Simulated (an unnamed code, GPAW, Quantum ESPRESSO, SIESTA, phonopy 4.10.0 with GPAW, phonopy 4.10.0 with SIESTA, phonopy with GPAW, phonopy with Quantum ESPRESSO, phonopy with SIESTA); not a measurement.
# SnTe (F-43m): modes at Γ in several programs, part 2 of 2

Aim: the zone-centre modes of SnTe (F-43m) from the forces on displaced atoms, in more than one program.

Quantum ESPRESSO 7.5; DFT LDA, plane waves, GBRV ultrasoft pseudopotentials (first level; the others are named where they enter).

So far, highest optical zone-centre mode (no LO-TO term) (cm⁻¹): step 5 (force constants by phonopy, Quantum ESPRESSO LDA (own cell)) 118.

## (8) Force constants by phonopy, GPAW LDA (own cell)

Level of this step: DFT LDA, scalar-relativistic, plane waves, GPAW PAW setups (phonopy 4.10.0 with GPAW).

The input, phonons.py:

```python
import numpy as np
import phonopy

ph = phonopy.load('phonopy_disp.yaml', produce_fc=False, is_nac=False)
f = np.load('forces.npy')
ph.forces = f - f.mean(axis=1, keepdims=True)
ph.produce_force_constants()
ph.symmetrize_force_constants()
ph.run_qpoints([[0, 0, 0]])
print('THz', np.round(ph.qpoints.frequencies[0], 3))
ph.set_irreps([0, 0, 0], degeneracy_tolerance=0.05)
ph.show_irreps()
```

Command:

```sh
> python phonons.py
```

What it wrote:

```text
THz [-0.     0.     0.     3.388  3.388  3.388]

-------------------------------
  Irreducible representations
-------------------------------
q-point: [0. 0. 0.]
Point group: -43m
Point group at q-point: -43m

Original rotation matrices:

     1         2         3         4         5         6
 --------  --------  --------  --------  --------  --------
  1  0  0  -1 -1 -1   0  1  0   0  0  1   0  0  1   1  0  0
  0  1  0   0  0  1   1  0  0  -1 -1 -1  -1 -1 -1   0  1  0
  0  0  1   1  0  0  -1 -1 -1   0  1  0   1  0  0  -1 -1 -1

     7         8         9        10        11        12
 --------  --------  --------  --------  --------  --------
 -1 -1 -1   0  1  0   0  0  1   1  0  0  -1 -1 -1   0  1  0
  0  0  1   1  0  0   0  1  0   0  0  1   1  0  0  -1 -1 -1
  0  1  0   0  0  1  -1 -1 -1   0  1  0   0  0  1   1  0  0

    13        14        15        16        17        18
 --------  --------  --------  --------  --------  --------
  1  0  0  -1 -1 -1   0  1  0   0  0  1  -1 -1 -1   0  1  0
 -1 -1 -1   0  1  0   0  0  1   1  0  0   0  1  0   0  0  1
  0  1  0   0  0  1   1  0  0  -1 -1 -1   1  0  0  -1 -1 -1

    19        20        21        22        23        24
 --------  --------  --------  --------  --------  --------
  0  0  1   1  0  0   0  1  0   0  0  1   1  0  0  -1 -1 -1
  1  0  0  -1 -1 -1  -1 -1 -1   0  1  0   0  0  1   1  0  0
  0  1  0   0  0  1   0  0  1   1  0  0  -1 -1 -1   0  1  0

Transformation matrix:

-0.500  0.000 -0.500
 0.000  0.500  0.500
 0.500  0.500 -0.000

Rotation matrices after transformation matrix:

     E        S4        C2        S4        C2        sgd
 --------  --------  --------  --------  --------  --------
  1  0  0   0  1  0  -1  0  0   0 -1  0   1  0  0   0  1  0
  0  1  0  -1  0  0   0 -1  0   1  0  0   0 -1  0   1  0  0
  0  0  1   0  0 -1   0  0  1   0  0 -1   0  0 -1   0  0  1

    C2        sgd       C3        sgd       C3        S4
 --------  --------  --------  --------  --------  --------
 -1  0  0   0 -1  0   0  0  1   0  0 -1   0  0  1   0  0 -1
  0  1  0  -1  0  0   1  0  0   0  1  0  -1  0  0   0 -1  0
  0  0 -1   0  0  1   0  1  0  -1  0  0   0 -1  0   1  0  0

    C3        sgd       C3        S4        C3        S4
 --------  --------  --------  --------  --------  --------
  0  0 -1   0  0  1   0  0 -1   0  0  1   0  1  0  -1  0  0
  1  0  0   0  1  0  -1  0  0   0 -1  0   0  0  1   0  0 -1
  0 -1  0   1  0  0   0  1  0  -1  0  0   1  0  0   0  1  0

    C3        sgd       C3        sgd       C3        S4
 --------  --------  --------  --------  --------  --------
  0 -1  0   1  0  0   0 -1  0   1  0  0   0  1  0  -1  0  0
  0  0  1   0  0 -1   0  0 -1   0  0  1   0  0 -1   0  0  1
 -1  0  0   0 -1  0   1  0  0   0  1  0  -1  0  0   0 -1  0

Character table:

  1 (  -0.000): T2
    ( 3,   0.0) ( 1, 180.0) ( 1, 180.0) ( 1, 180.0) ( 1, 180.0) ( 1,   0.0)
    ( 1, 180.0) ( 1,   0.0) ( 0,   0.0) ( 1,   0.0) ( 0,   0.0) ( 1, 180.0)
    ( 0,   0.0) ( 1,   0.0) ( 0,   0.0) ( 1, 180.0) ( 0,   0.0) ( 1, 180.0)
    ( 0,   0.0) ( 1,   0.0) ( 0,   0.0) ( 1,   0.0) ( 0,   0.0) ( 1, 180.0)

  4 (   3.388): T2
    ( 3,   0.0) ( 1, 180.0) ( 1, 180.0) ( 1, 180.0) ( 1, 180.0) ( 1,   0.0)
    ( 1, 180.0) ( 1,   0.0) ( 0,   0.0) ( 1,   0.0) ( 0,   0.0) ( 1, 180.0)
    ( 0,   0.0) ( 1,   0.0) ( 0,   0.0) ( 1, 180.0) ( 0,   0.0) ( 1, 180.0)
    ( 0,   0.0) ( 1,   0.0) ( 0,   0.0) ( 1,   0.0) ( 0,   0.0) ( 1, 180.0)
```

Numbers from this step:

```yaml
highest_optical_zone_centre_mode_no_lo_to_term: 113.0 cm⁻¹
lowest_optical_zone_centre_mode: 113.0 cm⁻¹
```

No LO-TO term; unit eigenvectors of the mass-weighted matrix. The modes at Γ (shares of kinetic energy by element, %):

```tsv
mode	frequency (cm⁻¹)	symmetry	Sn %	Te %
1	0.0	T2	48	52
2	0.0	T2	48	52
3	0.0	T2	48	52
4	113.0	T2	52	48
5	113.0	T2	52	48
6	113.0	T2	52	48
```

The highest optical mode goes from 118 cm⁻¹ in the first level to 113 cm⁻¹, in a cell 1.2 % larger, which alone would push it that way.

## (9) The two compared: Quantum ESPRESSO LDA GBRV ultrasoft 40 (own cell) and GPAW LDA 600 (own cell)

Both runs label their modes, so like is set beside like.

Numbers from this step:

* root-mean-square difference: 4.61 cm⁻¹
* largest difference: 4.61 cm⁻¹

Optical modes, paired by symmetry label. Frequencies side by side, by row:

```tsv
q (reciprocal lattice)	mode	Quantum ESPRESSO LDA GBRV ultrasoft 40 (own cell) (cm⁻¹)	GPAW LDA 600 (own cell) (cm⁻¹)
0 0 0	4	117.6	113
0 0 0	5	117.6	113
0 0 0	6	117.6	113
```

The largest difference on the solved modes is 4.6 cm⁻¹, 3.9 % of the first level's highest frequency, on a mode that goes from 118 to 113 cm⁻¹.

## (10) Displaced cells, SIESTA LDA TZP

Strictly confined atomic orbitals (TZP) keep the basis small; forces then carry an error of the basis and a ripple from the real-space grid.

This step: DFT LDA, numerical atomic orbitals (TZP), PseudoDojo norm-conserving pseudopotentials converted to PSML (SIESTA 5.4.2).

The input, forces.py:

```python
import os
import numpy as np
from ase.io import read, write
from ase.units import Rydberg
from ase.calculators.siesta import Siesta
from ase.calculators.siesta.parameters import Species
from glob import glob

def calculator(label):
    return Siesta(label='siesta', directory=label, command='mpirun -n 4 siesta < PREFIX.fdf > PREFIX.out', xc='PW92', basis_set='TZP',
                  energy_shift=0.002 * Rydberg, mesh_cutoff=800 * Rydberg, spin='non-polarized', pseudo_path=os.path.abspath('pseudo'), symlink_pseudos=True,
                  species=[Species(symbol=e, basis_set='TZP', pseudopotential=e + '.psml') for e in ['Sn', 'Te']],
                  fdf_arguments={'kgrid.MonkhorstPack': ['10 0 0 0.0', '0 10 0 0.0', '0 0 10 0.0'], 'SCF.DM.Tolerance': 1e-6, 'MaxSCFIterations': 200, 'SCF.MustConverge': True,
                                 'ElectronicTemperature': '0.1 eV', 'SCF.Mixer.Weight': 0.2, 'SCF.Mixer.History': 8, 'Diag.ParallelOverK': True,
                                 'Grid.CellSampling': ['0.5 0.5 0.0', '0.5 0.0 0.5', '0.0 0.5 0.5']})

forces = []
for name in sorted(glob('POSCAR-*')):
    atoms = read(name, format='vasp')
    atoms.calc = calculator(name.replace('POSCAR', 'disp'))
    forces.append(atoms.get_forces())
    print(name, 'energy', round(atoms.get_potential_energy(), 6), 'eV  largest force', round(float(abs(forces[-1]).max()), 5), 'eV/A', flush=True)
np.save('forces.npy', np.array(forces))
```

The input, POSCAR:

```
Sn Te
 1.0000000000000000
    -3.4769182999999995    0.0000000000000000    3.4769182999999990
     0.0000000000000000    3.4769182999999959    3.4769182999999999
    -3.4769182999999995    3.4769182999999946    0.0000000000000000
 Sn  Te 
   1   1
Direct
 -0.0000000000000000  0.0000000000000000  0.0000000000000000
  0.7500000000000000  0.7500000000000002  0.7500000000000000
```

The input, displace.py:

```python
import phonopy
from phonopy.interface.calculator import read_crystal_structure, write_supercells_with_displacements

cell, info = read_crystal_structure('POSCAR', interface_mode='vasp')
ph = phonopy.Phonopy(cell, supercell_matrix=[1, 1, 1], primitive_matrix='P')
ph.generate_displacements(distance=0.03)
write_supercells_with_displacements('vasp', ph.supercell, ph.supercells_with_displacements)
ph.save('phonopy_disp.yaml')
print(len(ph.supercells_with_displacements), 'displaced supercells of', len(ph.supercell), 'atoms')
```

Command:

```sh
> python displace.py
> python forces.py
```

What it wrote:

```text
POSCAR-001 energy -4984.575642 eV  largest force 0.075 eV/A
POSCAR-002 energy -4984.575641 eV  largest force 0.07502 eV/A
```

Numbers from this step:

```yaml
net_force_left_over_by_displaced_cell: 3.00e-5, 3.00e-5 eV/Å
```

The largest force component is 0.075 eV/Å.

## (11) Force constants by phonopy, SIESTA LDA TZP

phonons.py is that of step 8.

Command:

```sh
> python phonons.py
```

What it wrote:

```text
THz [-0.     0.     0.     3.749  3.749  3.749]

-------------------------------
  Irreducible representations
-------------------------------
q-point: [0. 0. 0.]
Point group: -43m
Point group at q-point: -43m

Original rotation matrices:

     1         2         3         4         5         6
 --------  --------  --------  --------  --------  --------
  1  0  0  -1 -1 -1   0  1  0   0  0  1   0  0  1   1  0  0
  0  1  0   0  0  1   1  0  0  -1 -1 -1  -1 -1 -1   0  1  0
  0  0  1   1  0  0  -1 -1 -1   0  1  0   1  0  0  -1 -1 -1

     7         8         9        10        11        12
 --------  --------  --------  --------  --------  --------
[...]
13        14        15        16        17        18
 --------  --------  --------  --------  --------  --------
[...]
19        20        21        22        23        24
[...]
Transformation matrix:

-0.500  0.000 -0.500
 0.000  0.500  0.500
 0.500  0.500  0.000

Rotation matrices after transformation matrix:

     E        S4        C2        S4        C2        sgd
[...]
C2        sgd       C3        sgd       C3        S4
[...]
C3        sgd       C3        S4        C3        S4
 --------  --------  --------  --------  --------  --------
[...]
C3        sgd       C3        sgd       C3        S4
 --------  --------  --------  --------  --------  --------
[...]
0  0  1   0  0 -1   0  0 -1   0  0  1   0  0 -1   0  0  1
 -1  0  0   0 -1  0   1  0  0   0  1  0  -1  0  0   0 -1  0

Character table:

  1 (  -0.000): T2
    ( 3,   0.0) ( 1, 180.0) ( 1, 180.0) ( 1, 180.0) ( 1, 180.0) ( 1,   0.0)
    ( 1, 180.0) ( 1,   0.0) ( 0,   0.0) ( 1,   0.0) ( 0,   0.0) ( 1, 180.0)
    ( 0,   0.0) ( 1,   0.0) ( 0,   0.0) ( 1, 180.0) ( 0,   0.0) ( 1, 180.0)
[...]
4 (   3.749): T2
[...]
( 0,   0.0) ( 1,   0.0) ( 0,   0.0) ( 1, 180.0) ( 0,   0.0) ( 1, 180.0)
    ( 0,   0.0) ( 1,   0.0) ( 0,   0.0) ( 1,   0.0) ( 0,   0.0) ( 1, 180.0)
```

Worked out from the results:

| Property | Result |
| --- | --- |
| highest optical zone-centre mode (no LO-TO term) | 125.0 cm⁻¹ |
| lowest optical zone-centre mode | 125.0 cm⁻¹ |

No LO-TO term; unit eigenvectors of the mass-weighted matrix. Modes at Γ, with each element's share of the kinetic energy:

```tsv
mode	frequency (cm⁻¹)	symmetry	Sn %	Te %
1	0.0	T2	48	52
2	0.0	T2	48	52
3	0.0	T2	48	52
4	125.0	T2	52	48
5	125.0	T2	52	48
6	125.0	T2	52	48
```

The highest optical mode goes from 118 cm⁻¹ in the first level to 125 cm⁻¹ in the same cell.

## (12) Side by side: Quantum ESPRESSO LDA GBRV ultrasoft 40 (own cell) and SIESTA LDA TZP

Worked out from the results:

| Item | Value |
| --- | --- |
| root-mean-square difference | 7.42 cm⁻¹ |
| largest difference | 7.42 cm⁻¹ |

Optical modes, paired by symmetry label. Frequencies side by side, by row:

```tsv
q (reciprocal lattice)	mode	Quantum ESPRESSO LDA GBRV ultrasoft 40 (own cell) (cm⁻¹)	SIESTA LDA TZP (cm⁻¹)
0 0 0	4	117.6	125
0 0 0	5	117.6	125
0 0 0	6	117.6	125
```

The largest difference on the solved modes is 7.4 cm⁻¹, 6.3 % of the first level's highest frequency, on a mode that goes from 118 to 125 cm⁻¹.

## (13) The ladder

Results are set side by side.

Optical modes at the zone centre, no LO-TO term. Levels:

```tsv
level	volume (Å³/atom)	highest (cm⁻¹)	median (cm⁻¹)	lowest optical (cm⁻¹)	imaginary modes
Quantum ESPRESSO LDA GBRV ultrasoft 40 (own cell)	42.03	117.6	117.6	117.6	0
GPAW LDA 600 (own cell)	42.55	113	113	113	0
SIESTA LDA TZP	42.03	125	125	125	0
```

The highest mode spans 113.0 to 125.0 cm⁻¹ over the rows.

## (14) Outcome

| Quantity | Value |
| --- | --- |
| space group after relaxation | F-43m |
| highest and lowest optical mode, Quantum ESPRESSO LDA GBRV ultrasoft 40 (own cell) | 118 and 118 cm⁻¹ |
| highest and lowest optical mode, GPAW LDA 600 (own cell) | 113 and 113 cm⁻¹ |
| highest and lowest optical mode, SIESTA LDA TZP | 125 and 125 cm⁻¹ |
| highest optical zone-centre mode (no LO-TO term) (first level) | 117.6 cm⁻¹ |

What this shows: With Quantum ESPRESSO LDA the optical modes of SnTe at the zone centre lie at 118 cm⁻¹, so it is stable at Γ. In the first level's cell, SIESTA LDA TZP misses Quantum ESPRESSO LDA GBRV ultrasoft 40 by 6.3 % of its highest frequency (root mean square). Each in its own relaxed cell, GPAW LDA 600 misses Quantum ESPRESSO LDA GBRV ultrasoft 40 by 3.9 % of its highest frequency (root mean square). GPAW LDA 600 (own cell) and SIESTA LDA TZP stand 10 % apart by the same measure. No row of the table has an imaginary mode at the zone centre; other wavevectors were not solved. These are harmonic frequencies at zero temperature: anharmonic shifts and linewidths and thermal expansion are left out. Spin-orbit coupling is left out, which can matter for the heavy elements here. The functional closes or nearly closes the gap here, so the crystal was run with smearing as for a metal, whatever it is in nature. The unnamed code's run uses PAW files made for PBE under another functional. The structure comes from a database and need not be the phase that is stable at ambient conditions. The electrons are smeared by 0.1 eV in the forces, which acts like an electron temperature; in a metal or semimetal, modes can move by several per cent with it and with the k mesh.

[Host names and launcher messages were left out of these logs when they were recorded.]

[Logs are printed without paths, hosts, clocks, repeated set-up lines and the standing remarks that a program may print on its own settings, such as how far it seeks lower states.]

[Hosts, paths, dates, database ids (printed as entryN), source tags and the programs' standing remarks are cut or masked in the printed files.]
